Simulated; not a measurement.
# Charge state +1 of C_Sr in SrO (Fm-3m)

Aim: the structure, spin and electronic states of C_Sr in SrO (Fm-3m) with charge +1. The model is a cell of 54 host atoms with 1 Sr taken out and 1 C put in.

Calculated with an electronic-structure code; plane-wave PAW DFT, r2SCAN; relaxation and single points of a defect supercell at fixed charge in a uniform background.

**1. Starting point**

The cell holds 54 atoms: 26 Sr, 27 O and 1 C. Cell: a = 10.947 Å, b = 10.947 Å, c = 10.947 Å, α = 60.0°, β = 60.0°, γ = 60.0°. It derives from SrO (space group Fm-3m). Nearest the centre at fractional (0.500, 0.500, 0.500): C27 at 0.00 Å, O30 at 2.58 Å, O36 at 2.58 Å, O52 at 2.58 Å, O48 at 2.58 Å, O46 at 2.58 Å, O34 at 2.58 Å, Sr11 at 3.65 Å. The cell carries charge +1.

Structure file:

```xyz
54
Lattice="0.0000 7.7404 7.7404 7.7404 0.0000 7.7404 7.7404 7.7404 0.0000" Properties=species:S:1:pos:R:3 pbc="T T T"
Sr    2.5801    2.5801    2.5801
O     0.0000    0.0000    0.0000
Sr    5.1603    5.1603    2.5801
O     2.5801    2.5801    0.0000
Sr    7.7404    7.7404    2.5801
O     5.1603    5.1603    0.0000
Sr    5.1603    2.5801    5.1603
O     2.5801    0.0000    2.5801
Sr    7.7404    5.1603    5.1603
O     5.1603    2.5801    2.5801
Sr   10.3205    7.7404    5.1603
O     7.7404    5.1603    2.5801
Sr    7.7404    2.5801    7.7404
O     5.1603    0.0000    5.1603
Sr   10.3205    5.1603    7.7404
O     7.7404    2.5801    5.1603
Sr   12.9007    7.7404    7.7404
O    10.3205    5.1603    5.1603
Sr    2.5801    5.1603    5.1603
O     0.0000    2.5801    2.5801
Sr    5.1603    7.7404    5.1603
O     2.5801    5.1603    2.5801
Sr    7.7404   10.3205    5.1603
O     5.1603    7.7404    2.5801
Sr    5.1603    5.1603    7.7404
O     2.5801    2.5801    5.1603
C     7.7404    7.7404    7.7404
O     5.1603    5.1603    5.1603
Sr   10.3205   10.3205    7.7404
O     7.7404    7.7404    5.1603
Sr    7.7404    5.1603   10.3205
O     5.1603    2.5801    7.7404
Sr   10.3205    7.7404   10.3205
O     7.7404    5.1603    7.7404
Sr   12.9007   10.3205   10.3205
O    10.3205    7.7404    7.7404
Sr    2.5801    7.7404    7.7404
O     0.0000    5.1603    5.1603
Sr    5.1603   10.3205    7.7404
O     2.5801    7.7404    5.1603
Sr    7.7404   12.9007    7.7404
O     5.1603   10.3205    5.1603
Sr    5.1603    7.7404   10.3205
O     2.5801    5.1603    7.7404
Sr    7.7404   10.3205   10.3205
O     5.1603    7.7404    7.7404
Sr   10.3205   12.9007   10.3205
O     7.7404   10.3205    7.7404
Sr    7.7404    7.7404   12.9007
O     5.1603    5.1603   10.3205
Sr   10.3205   10.3205   12.9007
O     7.7404    7.7404   10.3205
Sr   12.9007   12.9007   12.9007
O    10.3205   10.3205   10.3205
```

Known beforehand: the electronic dielectric constant, 3.86, and the static one, 21.43, computed on the host (DFPT, PBEsol, on the r2SCAN cell), and a cell off the functional's own equilibrium shifts the ionic part.

The cell's shortest repeat is 10.9 Å.

The total moment is held at 1 μB.

**2. Geometry, r2SCAN**

Each atom starts 0.05 Å or so off its site in a random direction: a symmetric start keeps its symmetry, and would miss off-centre moves and Jahn–Teller distortions. Forces are taken at one point at (¼, ¼, ¼). The cell holds 1 electron fewer than the neutral one, with a uniform background that keeps it neutral on the whole. The electron count is odd, so at least one spin is unpaired; this run locks the moment at 1 μB.

Input file qp1_M1.relax/input.yaml:

```yaml
crystal:
  lattice:
    - [0.0, 2.58013597, 2.58013597]
    - [2.58013597, 0.0, 2.58013597]
    - [2.58013597, 2.58013597, 0.0]
  atoms:
    - { symbol: Sr, position: [0.5, 0.5, 0.5] }
    - { symbol: O, position: [0.0, 0.0, 0.0] }
  supercell: [3, 3, 3]
  defects: [{ substitution: { at: 26, symbol: C } }]
total_charge: 1
basis:
  ecutwfc: 500
  xc_grid: 2
hamiltonian:
  xc: r2scan
  pseudopotentials: { kind: paw, paw: { folder: soft_1 } }
kpoints:
  mp_grid: { grid: [1, 1, 1], shift: [0.25, 0.25, 0.25] }
magnetization:
  spin_polarized: true
  initial_magnetization: 1
  spin_locking: { lock_magnetization: hard }
scf:
  occupations: { method: fixed }
  max_iter: 80
output:
  forces: true
  charged_corrections: { epsilon: 3.86, static_epsilon: 21.43 }
relax:
  f_tol: 0.02
  max_steps: 80
  random_displacement: { amplitude: 0.05, seed: 3467 }
checkpoint:
  write: "../qp1_M1.relax.run"
  compress: false
  write_wavefunctions: true
  write_every: 100000
```

Launch:

```sh
$ dft run input.yaml --threads 8 --pin off --max-ram 15073MiB --backend cpu --events-out ev --progress --plain --runs-dir out
```

Numbers of over 12 decimals in the logs are rounded to 6 here.

Log:

```text
[... repeated set-up lines and file paths are left out, and long positions are rounded to six places ...]
Warning: This run holds its total moment fixed (magnetization.spin_locking.lock_magnetization: hard) and mixes its density by anderson or broyden (scf.mixing.algorithm, typed or taken by auto). [...]
Engine: dft, aarch64-unknown-linux-gnu
Pseudopotentials: kind: paw
Pseudopotential: Sr, paw, valence charge 10, recommended cutoff 500 eV (meta_gga), soft_1/Sr.paw
Pseudopotential: O, paw, valence charge 6, recommended cutoff 500 eV (meta_gga), soft_1/O.paw
Pseudopotential: C, paw, valence charge 4, recommended cutoff 500 eV (meta_gga), soft_1/C.paw
Functional definition: r2SCAN
  parameter k0 = 0.174
  parameter k1 = 0.065
  parameter a1 = 4.9479
  exchange = r2scan_x(k0 = k0, k1 = k1, a1 = a1)
  correlation = r2scan_c
Crystal: 54 atoms, lattice volume = 927.516 Å³
Basis set: ecut = 500 eV, 23505 PW (Γ), exchange–correlation on 160×160×160 points (8 copies of the dense FFT grid, shifted against one another)
Bands: 267, of which v1, the nominal top of the filled ones, is band 213 counted from 1 (212 counted from 0)
Symmetry: 1 space group operations
k-points: 1
Non-local potential: Sr, projectors of the file, l = 0: 3, l = 1: 2, l = 2: 2
Non-local potential: O, projectors of the file, l = 0: 2, l = 1: 2, l = 2: 1
Non-local potential: C, projectors of the file, l = 0: 2, l = 1: 2, l = 2: 1
PAW form: soft (Blöchl's): semilocal exchange-correlation on the pseudo side does not see the compensation charge
PAW frozen core: Sr, regenerated for the run's functional (the file was generated under x = pbe(κ = 0.804, μ = 0.219515), c = pbe(β = 0.066725))
PAW frozen core: O, regenerated for the run's functional (the file was generated under x = pbe(κ = 0.804, μ = 0.219515), c = pbe(β = 0.066725))
PAW frozen core: C, regenerated for the run's functional (the file was generated under x = pbe(κ = 0.804, μ = 0.219515), c = pbe(β = 0.066725))
PAW one-centre angular grid: Sr, 302 points (default); XC on 160 Gauss nodes
PAW one-centre angular grid: O, 302 points (default); XC on 160 Gauss nodes
PAW one-centre angular grid: C, 302 points (default); XC on 219 of its mesh's 2255 points in the sphere
Initial density: superposition of atomic densities (chi_scale 0.1, normalization cell, long waves kept (reshape's long-wave potential 0.29 eV rms))
Starting moments: Σ|m| = 1 μB on 54 of 54 sites
Initial wavefunctions: pseudopotential atomic-orbital guess
Functional: x = r2scan, c = r2scan; τ floored in thin density (d = 2e-4 eV/Å³)
SCF iter   1: F=—  HF=-108131.115379 eV  |F-HF|=—  |Δ(HF+E_count)|=         —  Δρ=4.01e-2 (↑3.72e-2 ↓4.01e-2)  dr2=7.81e1  dr2_τ=6.47e-1  dr2_m=1.07e-1  M=1.000 μB ∫|m|=1.075 μB  β_m=1.20  ethr=3.10e-3  ⟨swp⟩=19.0  Hψ=3094  notcnv=0  defer=102
preconditioner: auto → Resta (q_TF=auto, 2.396 Å⁻¹)  ε∞=3.2  [insulator: Δε(μ)=0.124 eV  Ē_g=15.986 eV  n_scr=180 (ndim 8)  ℏωp=23.5 eV  f_vac=0.000  ε∞_Penn≈3.2]
spin=Collinear: Resta preconditioning applied to the charge; magnetization (m = ρ↑ − ρ↓) channel mixes plain (no charge-response kernel on spin).
SCF iter   2: F=—  HF=-108121.674917 eV  |F-HF|=—  |Δ(HF+E_count)|=    9.44e0  Δρ=1.82e-2 (↑1.79e-2 ↓1.82e-2)  dr2=2.03e1  dr2_τ=1.79e-1  dr2_m=3.24e-2  M=1.000 μB ∫|m|=1.236 μB  β_m=1.20  ethr=3.10e-3  ⟨swp⟩=5.5  Hψ=973  notcnv=0  defer=101  κ⁻¹=1.0e0(r=1)
SCF iter   3: F=—  HF=-108120.021736 eV  |F-HF|=—  |Δ(HF+E_count)|=    1.65e0  Δρ=1.30e-2 (↑1.09e-2 ↓1.30e-2)  dr2=5.64e0  dr2_τ=9.46e-2  dr2_m=9.74e-2  M=1.000 μB ∫|m|=1.343 μB  β_m=1.20  ethr=3.10e-3  ⟨swp⟩=3.5  Hψ=746  notcnv=0  defer=104  κ⁻¹=2.2e-1(r=2)
SCF iter   4: F=—  HF=-108120.595495 eV  |F-HF|=—  |Δ(HF+E_count)|=   5.74e-1  Δρ=1.18e-2 (↑7.87e-3 ↓1.18e-2)  dr2=3.33e0  dr2_τ=5.15e-2  dr2_m=1.86e-1  M=1.000 μB ∫|m|=1.635 μB  β_m=1.20  ethr=1.33e-3  ⟨swp⟩=2.5  Hψ=657  notcnv=0  defer=102  κ⁻¹=8.8e-2(r=3)
SCF iter   5: F=—  HF=-108120.831549 eV  |F-HF|=—  |Δ(HF+E_count)|=   2.36e-1  Δρ=6.30e-3 (↑5.87e-3 ↓6.30e-3)  dr2=1.55e0  dr2_τ=1.36e-2  dr2_m=1.17e-2  M=1.000 μB ∫|m|=1.640 μB  β_m=1.20  ethr=7.85e-4  ⟨swp⟩=2.0  Hψ=656  notcnv=0  defer=103  κ⁻¹=1.5e-2(r=4)
SCF iter   6: F=—  HF=-108121.035854 eV  |F-HF|=—  |Δ(HF+E_count)|=   2.04e-1  Δρ=4.98e-3 (↑2.88e-3 ↓4.98e-3)  dr2=5.15e-1  dr2_τ=8.74e-3  dr2_m=3.80e-2  M=1.000 μB ∫|m|=1.669 μB  β_m=1.20  ethr=3.65e-4  ⟨swp⟩=3.0  Hψ=818  notcnv=0  defer=103  κ⁻¹=4.1e-3(r=5)
SCF iter   7: F=—  HF=-108121.064861 eV  |F-HF|=—  |Δ(HF+E_count)|=   2.90e-2  Δρ=1.99e-3 (↑1.80e-3 ↓1.99e-3)  dr2=7.85e-2  dr2_τ=1.93e-3  dr2_m=8.02e-3  M=1.000 μB ∫|m|=1.644 μB  β_m=1.20  ethr=1.21e-4  ⟨swp⟩=2.5  Hψ=785  notcnv=0  defer=105  κ⁻¹=2.8e-3(r=6)
SCF iter   8: F=—  HF=-108121.084293 eV  |F-HF|=—  |Δ(HF+E_count)|=   1.94e-2  Δρ=1.35e-3 (↑1.10e-3 ↓1.35e-3)  dr2=3.84e-2  dr2_τ=6.78e-4  dr2_m=1.74e-3  M=1.000 μB ∫|m|=1.612 μB  β_m=1.20  ethr=1.85e-5  ⟨swp⟩=2.5  Hψ=686  notcnv=0  defer=105  κ⁻¹=5.7e-4(r=7)
SCF iter   9: F=—  HF=-108121.091322 eV  |F-HF|=—  |Δ(HF+E_count)|=   7.03e-3  Δρ=8.65e-4 (↑6.25e-4 ↓8.65e-4)  dr2=1.50e-2  dr2_τ=2.75e-4  dr2_m=7.75e-4  M=1.000 μB ∫|m|=1.572 μB  β_m=1.20  ethr=9.03e-6  ⟨swp⟩=2.5  Hψ=605  notcnv=0  defer=105  κ⁻¹=2.1e-4(r=8)
SCF iter  10: F=—  HF=-108121.094546 eV  |F-HF|=—  |Δ(HF+E_count)|=   3.22e-3  Δρ=4.24e-4 (↑2.97e-4 ↓4.24e-4)  dr2=2.68e-3  dr2_τ=6.43e-5  dr2_m=3.60e-4  M=1.000 μB ∫|m|=1.531 μB  β_m=1.20  ethr=3.53e-6  ⟨swp⟩=2.5  Hψ=604  notcnv=0  defer=105  κ⁻¹=1.6e-4(r=8)
SCF iter  11: F=—  HF=-108121.097577 eV  |F-HF|=—  |Δ(HF+E_count)|=   3.03e-3  Δρ=2.06e-4 (↑1.16e-4 ↓2.06e-4)  dr2=5.96e-4  dr2_τ=1.72e-5  dr2_m=7.50e-5  M=1.000 μB ∫|m|=1.507 μB  β_m=1.20  ethr=6.31e-7  ⟨swp⟩=2.5  Hψ=881  notcnv=0  defer=105  κ⁻¹=1.0e-4(r=8)
SCF iter  12: F=—  HF=-108121.097836 eV  |F-HF|=—  |Δ(HF+E_count)|=   2.59e-4  Δρ=1.30e-4 (↑8.47e-5 ↓1.30e-4)  dr2=1.99e-4  dr2_τ=6.05e-6  dr2_m=3.08e-5  M=1.000 μB ∫|m|=1.496 μB  β_m=1.20  ethr=1.40e-7  ⟨swp⟩=2.0  Hψ=747  notcnv=0  defer=105  κ⁻¹=9.1e-5(r=8)
SCF iter  13: F=—  HF=-108121.098022 eV  |F-HF|=—  |Δ(HF+E_count)|=   1.86e-4  Δρ=1.02e-4 (↑6.75e-5 ↓1.02e-4)  dr2=9.62e-5  dr2_τ=2.61e-6  dr2_m=1.54e-5  M=1.000 μB ∫|m|=1.485 μB  β_m=1.20  ethr=4.69e-8  ⟨swp⟩=2.0  Hψ=773  notcnv=0  defer=105  κ⁻¹=2.8e-5(r=8)
SCF iter  14: F=—  HF=-108121.098118 eV  |F-HF|=—  |Δ(HF+E_count)|=   9.61e-5  Δρ=1.16e-4 (↑5.81e-5 ↓1.16e-4)  dr2=1.10e-4  dr2_τ=2.24e-6  dr2_m=1.98e-5  M=1.000 μB ∫|m|=1.476 μB  β_m=1.20  ethr=2.26e-8  ⟨swp⟩=2.0  Hψ=689  notcnv=0  defer=105  κ⁻¹=2.2e-5(r=8)
[...]
SCF iter   3: F=—  HF=-108128.635852 eV  |F-HF|=—  |Δ(HF+E_count)|=   4.01e-5  Δρ=1.11e-4 (↑1.11e-4 ↓1.11e-4)  dr2=1.69e-4  dr2_τ=3.60e-6  dr2_m=6.89e-8  M=1.000 μB ∫|m|=1.110 μB  β_m=1.20  ethr=8.98e-8  ⟨swp⟩=2.5  Hψ=815  notcnv=0  defer=104  κ⁻¹=1.8e-2(r=2)
SCF iter   4: F=—  HF=-108128.635850 eV  |F-HF|=—  |Δ(HF+E_count)|=   1.96e-6  Δρ=2.93e-5 (↑2.74e-5 ↓2.93e-5)  dr2=1.34e-5  dr2_τ=3.05e-7  dr2_m=5.92e-7  M=1.000 μB ∫|m|=1.110 μB  β_m=1.20  ethr=3.97e-8  ⟨swp⟩=2.5  Hψ=760  notcnv=0  defer=102  κ⁻¹=2.6e-3(r=3)
SCF iter   5: F=—  HF=-108128.637567 eV  |F-HF|=—  |Δ(HF+E_count)|=   1.72e-3  Δρ=1.15e-5 (↑1.12e-5 ↓1.15e-5)  dr2=3.77e-6  dr2_τ=4.62e-8  dr2_m=6.69e-8  M=1.000 μB ∫|m|=1.110 μB  β_m=1.20  ethr=3.14e-9  ⟨swp⟩=3.0  Hψ=895  notcnv=0  defer=94  κ⁻¹=4.4e-4(r=4)
SCF iter   6: F=—  HF=-108128.637567 eV  |F-HF|=—  |Δ(HF+E_count)|=   8.10e-7  Δρ=5.53e-6 (↑4.99e-6 ↓5.53e-6)  dr2=7.60e-7  dr2_τ=1.14e-8  dr2_m=2.43e-8  M=1.000 μB ∫|m|=1.110 μB  β_m=1.20  ethr=8.87e-10  ⟨swp⟩=3.0  Hψ=820  notcnv=0  defer=94  κ⁻¹=1.2e-4(r=5)
SCF iter   7: F=—  HF=-108128.637568 eV  |F-HF|=—  |Δ(HF+E_count)|=   2.52e-7  Δρ=3.18e-6 (↑2.76e-6 ↓3.18e-6)  dr2=1.89e-7  dr2_τ=3.37e-9  dr2_m=7.28e-9  M=1.000 μB ∫|m|=1.110 μB  β_m=1.20  ethr=1.79e-10  ⟨swp⟩=2.0  Hψ=738  notcnv=0  defer=94  κ⁻¹=4.4e-5(r=6)
SCF iter   8: F=-108128.637568 eV  HF=-108128.637568 eV  |F-HF|=1.54e-8  |Δ(HF+E_count)|=   1.42e-7  Δρ=1.49e-6 (↑1.46e-6 ↓1.49e-6)  dr2=3.60e-8  dr2_τ=7.40e-10  dr2_m=3.89e-10  M=1.000 μB ∫|m|=1.110 μB  ethr=2.35e-11  ⟨swp⟩=5.0  Hψ=1560  notcnv=0
SCF 19 converged in 8 iterations: F = -108128.637568 eV  dr2 = 3.60e-8
relax step  19: F+E_penalty+E_count = -108128.63756785 eV  Δ(F+E_penalty+E_count) = -4.438e-4 eV  max|allowed force component| = 6.254e-3 eV/Å  Δτ_max = 0.0072 Å  (8 SCF iters, accepted)
NSCF: frozen V_eff on 1 k-points
the band table was solved once a step of the walk had ended and its energy, with any forces and stress, was formed, with the checks that follow a solve (2851 applications of the Hamiltonian). They found nothing against the state; [...]
iter 1 solved again at ethr=8.51e-12 eV; its pass at ethr=3.10e-3 eV (dr2=3.61e-8 eV) is discarded
SCF iter   1: F=—  HF=-108128.637568 eV  |F-HF|=—  |Δ(HF+E_count)|=         —  Δρ=1.49e-6 (↑1.46e-6 ↓1.49e-6)  dr2=3.61e-8  dr2_τ=7.39e-10  dr2_m=3.90e-10  M=1.000 μB ∫|m|=1.110 μB  β_m=1.20  ethr=8.51e-12  ⟨swp⟩=1.0  Hψ=1490  notcnv=0
SCF iter   2: F=-108128.637568 eV  HF=-108128.637568 eV  |F-HF|=1.04e-8  |Δ(HF+E_count)|=   8.27e-9  Δρ=1.07e-6 (↑1.06e-6 ↓1.07e-6)  dr2=2.00e-8  dr2_τ=3.80e-10  dr2_m=3.34e-11  M=1.000 μB ∫|m|=1.110 μB  ethr=8.49e-12  ⟨swp⟩=3.0  Hψ=1055  notcnv=0
SCF 20 converged in 2 iterations: F = -108128.637568 eV  dr2 = 2.00e-8
NSCF: frozen V_eff on 1 k-points
the band table was solved once a step of the walk had ended and its energy, with any forces and stress, was formed, with the checks that follow a solve (1891 applications of the Hamiltonian). They found nothing against the state; [...]
SCF converged after 2 iterations
Stability not checked: this state was not tested for a lower state beside it, because the mixer in use, unlike msr1, does not test its closes by its own steps (another_mixer; see scf.mixing.algorithm and scf.lower_state_search)
Magnetization: 1.0000 μB (213.0000 up, 212.0000 down)
Absolute magnetization: 1.1100 μB (∫|ρ↑−ρ↓|, with the PAW one-centre terms)
Spin contamination: 0.0057 ħ² per cell (⟨S²⟩ above its minimum at these occupations)
Per-site moments (μB) at R_I (Å): [(-1.1582797694693894e-5, 1.063050), (0.00248434, 0.995301), (-1.3779913109354102e-5, 1.063207), [... 51 left out ...]
Free energy (F): -108128.637568 eV
Harris-Foulkes:  -108128.637568 eV  (|F-HF|=1.04e-8)
Internal energy: -108128.637568 eV  (E = F + TS)
E sigma→0 (E₀):  -108128.637568 eV
Fermi energy:    7.604826 (↑ 7.604826, ↓ 7.363884) eV
--- Per-component energies (eV) ---
  E_band       = -1998.965489
  E_kinetic    = 10787.283659
  E_local      = -24269.254660  (includes V_loc(G=0)·N_el)
  E_nonlocal   = 7462.879726
  E_hartree    = 6630.689278
  E_xc         = -6295.099508
  E_vxc        = -7321.414386  (∫ρ·V_xc dr)
  E_paw        = -75049.643945  (= ΣΔE_a)
  E_vpaw       = -2341.742779  (= ΣTr[D̂ρ^β])
  E_aug_tail   = 0.007240  (compensation charges beyond the density's cutoff)
  E_vtau       = 421.897177  (kinetic-family band-sum trace: ∫τ·v_τ [+ j·A + Jᵃ·Aᵃ] dr)
  E_ewald      = -27390.815233
  E_core_change = -4.684125  (= ΣΔE_core)
  E_smearing   = -0.000000  (= −TS)
  E_closure    = 0.000000  (closes the sum)
  E_deformation_potential = 18.131654  (in the stress; not in F)
  Σ components = -108128.637568   (vs F -108128.637568, Δ=0.00e0)
--- Forces (eV/Å), atoms counted from 1 ---
  atom   1  Sr    -0.00324468    -0.00046816     0.00126641
  atom   2  O     -0.00021014    -0.00102028    -0.00121540
  [... 6 atoms left out ...]
  atom   9  Sr    -0.00068444     0.00376276    -0.00081564
  [... 1 atom left out ...]
  atom  11  Sr    -0.00430029    -0.00097658     0.00038149
  [... 3 atoms left out ...]
  atom  15  Sr    -0.00344369     0.00159708    -0.00133101
  [... 11 atoms left out ...]
  atom  27  C      0.00499491    -0.00338334    -0.00410797
  [... 2 atoms left out ...]
  atom  30  O     -0.00065038     0.00154471     0.00194746
  [... 3 atoms left out ...]
  atom  34  O      0.00345996    -0.00084538     0.00121732
  [... 1 atom left out ...]
  atom  36  O      0.00024013    -0.00101727     0.00089929
  [... 9 atoms left out ...]
  atom  46  O     -0.00087908     0.00353914     0.00176750
  [... 1 atom left out ...]
  atom  48  O     -0.00408360     0.00049697     0.00143234
  [... 3 atoms left out ...]
  atom  52  O     -0.00081315     0.00064494    -0.00158890
  [... 2 atoms left out ...]
  max |Σ_I F_I| component: 5.30e-3 eV/Å
--- Charged-cell corrections in eV (Makov–Payne, q = +1.000 e, ε = 21.430) ---
  F (periodic)     = -108128.637568  (uncorrected; the corrections below are reported, never added to it)
  E_corr1          = +0.099502  (monopole, q²α_M/2εL)
  F Makov-Payne    = -108128.538066  (F + E_corr1; no measured alignment; for a localised charge, not one spread in a band: unchecked)
  no potential alignment in this run, which stands beside a crystal: run the host's input off dft write-host-input, and read the two finished runs by dft place-levels (neither reads a slab, a wire or a sheet, whose cell leaves a vacuum)
--- Band table (eV) ---
  k-point 0 ↑: bands = ["-26.3522", "-26.3102", "-26.2732", "-26.2258", [... 259 left out ...] "15.2891", "15.3543", "15.4308", "15.4501"]
  k-point 0 ↓: bands = ["-26.3464", "-26.3091", "-26.2724", "-26.2259", [... 259 left out ...] "15.2950", "15.3653", "15.4457", "15.4598"]
--- Relaxed structure (19 steps of the walk, 18 accepted, 0 SCFs on fresh bases) ---
  F+E_penalty+E_count = -108128.63756785 eV   max|allowed force component| = 6.254e-3 eV/Å
  atoms:
    - { symbol: Sr, position: [0.168886, 0.166370, 0.164890] }
    - { symbol: O, position: [-0.009851, 0.010660, -0.000492] }
    [... 6 atoms left out ...]
    - { symbol: Sr, position: [0.177039, 0.500565, 0.498796] }
    [... 1 atom left out ...]
    - { symbol: Sr, position: [0.176891, 0.500478, 0.823555] }
    [... 3 atoms left out ...]
    - { symbol: Sr, position: [0.183705, 0.817128, 0.499519] }
    [... 11 atoms left out ...]
    - { symbol: C, position: [0.581402, 0.419644, 0.499388] }
    [... 2 atoms left out ...]
    - { symbol: O, position: [0.322766, 0.318436, 0.679315] }
    [... 3 atoms left out ...]
    - { symbol: O, position: [0.319626, 0.681159, 0.316257] }
    [... 1 atom left out ...]
    - { symbol: O, position: [0.319617, 0.681233, 0.682743] }
    [... 9 atoms left out ...]
    - { symbol: O, position: [0.632635, 0.368395, 0.395957] }
    [... 1 atom left out ...]
    - { symbol: O, position: [0.632435, 0.368249, 0.603025] }
    [... 3 atoms left out ...]
    - { symbol: O, position: [0.682397, 0.678020, 0.319727] }
    [... 2 atoms left out ...]
```

The job ended after 11 min (8 threads of Arm Neoverse V1, shared host; peak memory 3.9 GiB; 89 min of CPU time).

Step by step:

```tsv
step	energy less that of the first step (eV)	largest force component (eV/Å)
1	0.0000	0.7310
2	0.1103	1.0512
3	-0.6097	0.3355
4	-0.7221	0.6884
5	-1.0010	1.3939
6	-1.6904	2.7276
7	-3.0430	4.7932
8	-4.7146	1.6462
9	-4.7235	12.5944
10	-5.4181	1.5774
11	-5.5629	1.4010
12	-5.7398	1.1715
13	-6.1851	2.6643
14	-7.1946	2.2025
15	-7.3838	1.7654
16	-7.4700	0.9554
17	-7.5215	0.3905
18	-7.5346	0.0533
19	-7.5350	0.0063
```

Relaxation step 2 was tried and not accepted.

The atoms that moved most (Å, from the sites as typed, ahead of the random displacement, the mean shift of all atoms taken out):

```tsv
atom	dx	dy	dz	length
C27	-0.627	0.627	0.002	0.887
O48	-0.223	-0.756	-0.001	0.788
O46	0.755	0.223	0.002	0.788
Sr39	-0.183	0.183	0.000	0.259
O36	0.236	0.020	0.000	0.237
O34	-0.021	-0.236	0.000	0.237
O30	-0.018	0.018	-0.204	0.205
O52	-0.018	0.018	0.203	0.205
```

The largest force component ends at 0.0063 eV/Å, within the tolerance of 0.02 eV/Å. The energy fell by 7.54 eV, counted from the randomly displaced start.

Neighbours of C27 at the end:

```tsv
atom	distance (Å)
O46	1.264
O48	1.264
O52	2.912
O30	2.916
Sr39	3.020
Sr43	3.369
Sr45	3.370
Sr23	3.372
Sr21	3.372
```

Among the atoms that came to bonding distance: O46–C27 1.26 Å (from 2.58); O48–C27 1.26 Å (from 2.58).

(Continued in part 2 of 2.)

[Logs are printed without paths, hosts, clocks, repeated set-up lines and the standing remarks that a program may print on its own settings, such as how far it seeks lower states.]

[Hosts, paths, dates, database ids (printed as entryN), source tags and the programs' standing remarks are cut or masked in the printed files.]

[A defect's name tells the site on which it was built; relaxed atoms can leave that site.]

[For some hosts the program warned that the k-mesh of the response run may be too coarse for force constants and the static dielectric constant; such warnings are not shown here.]
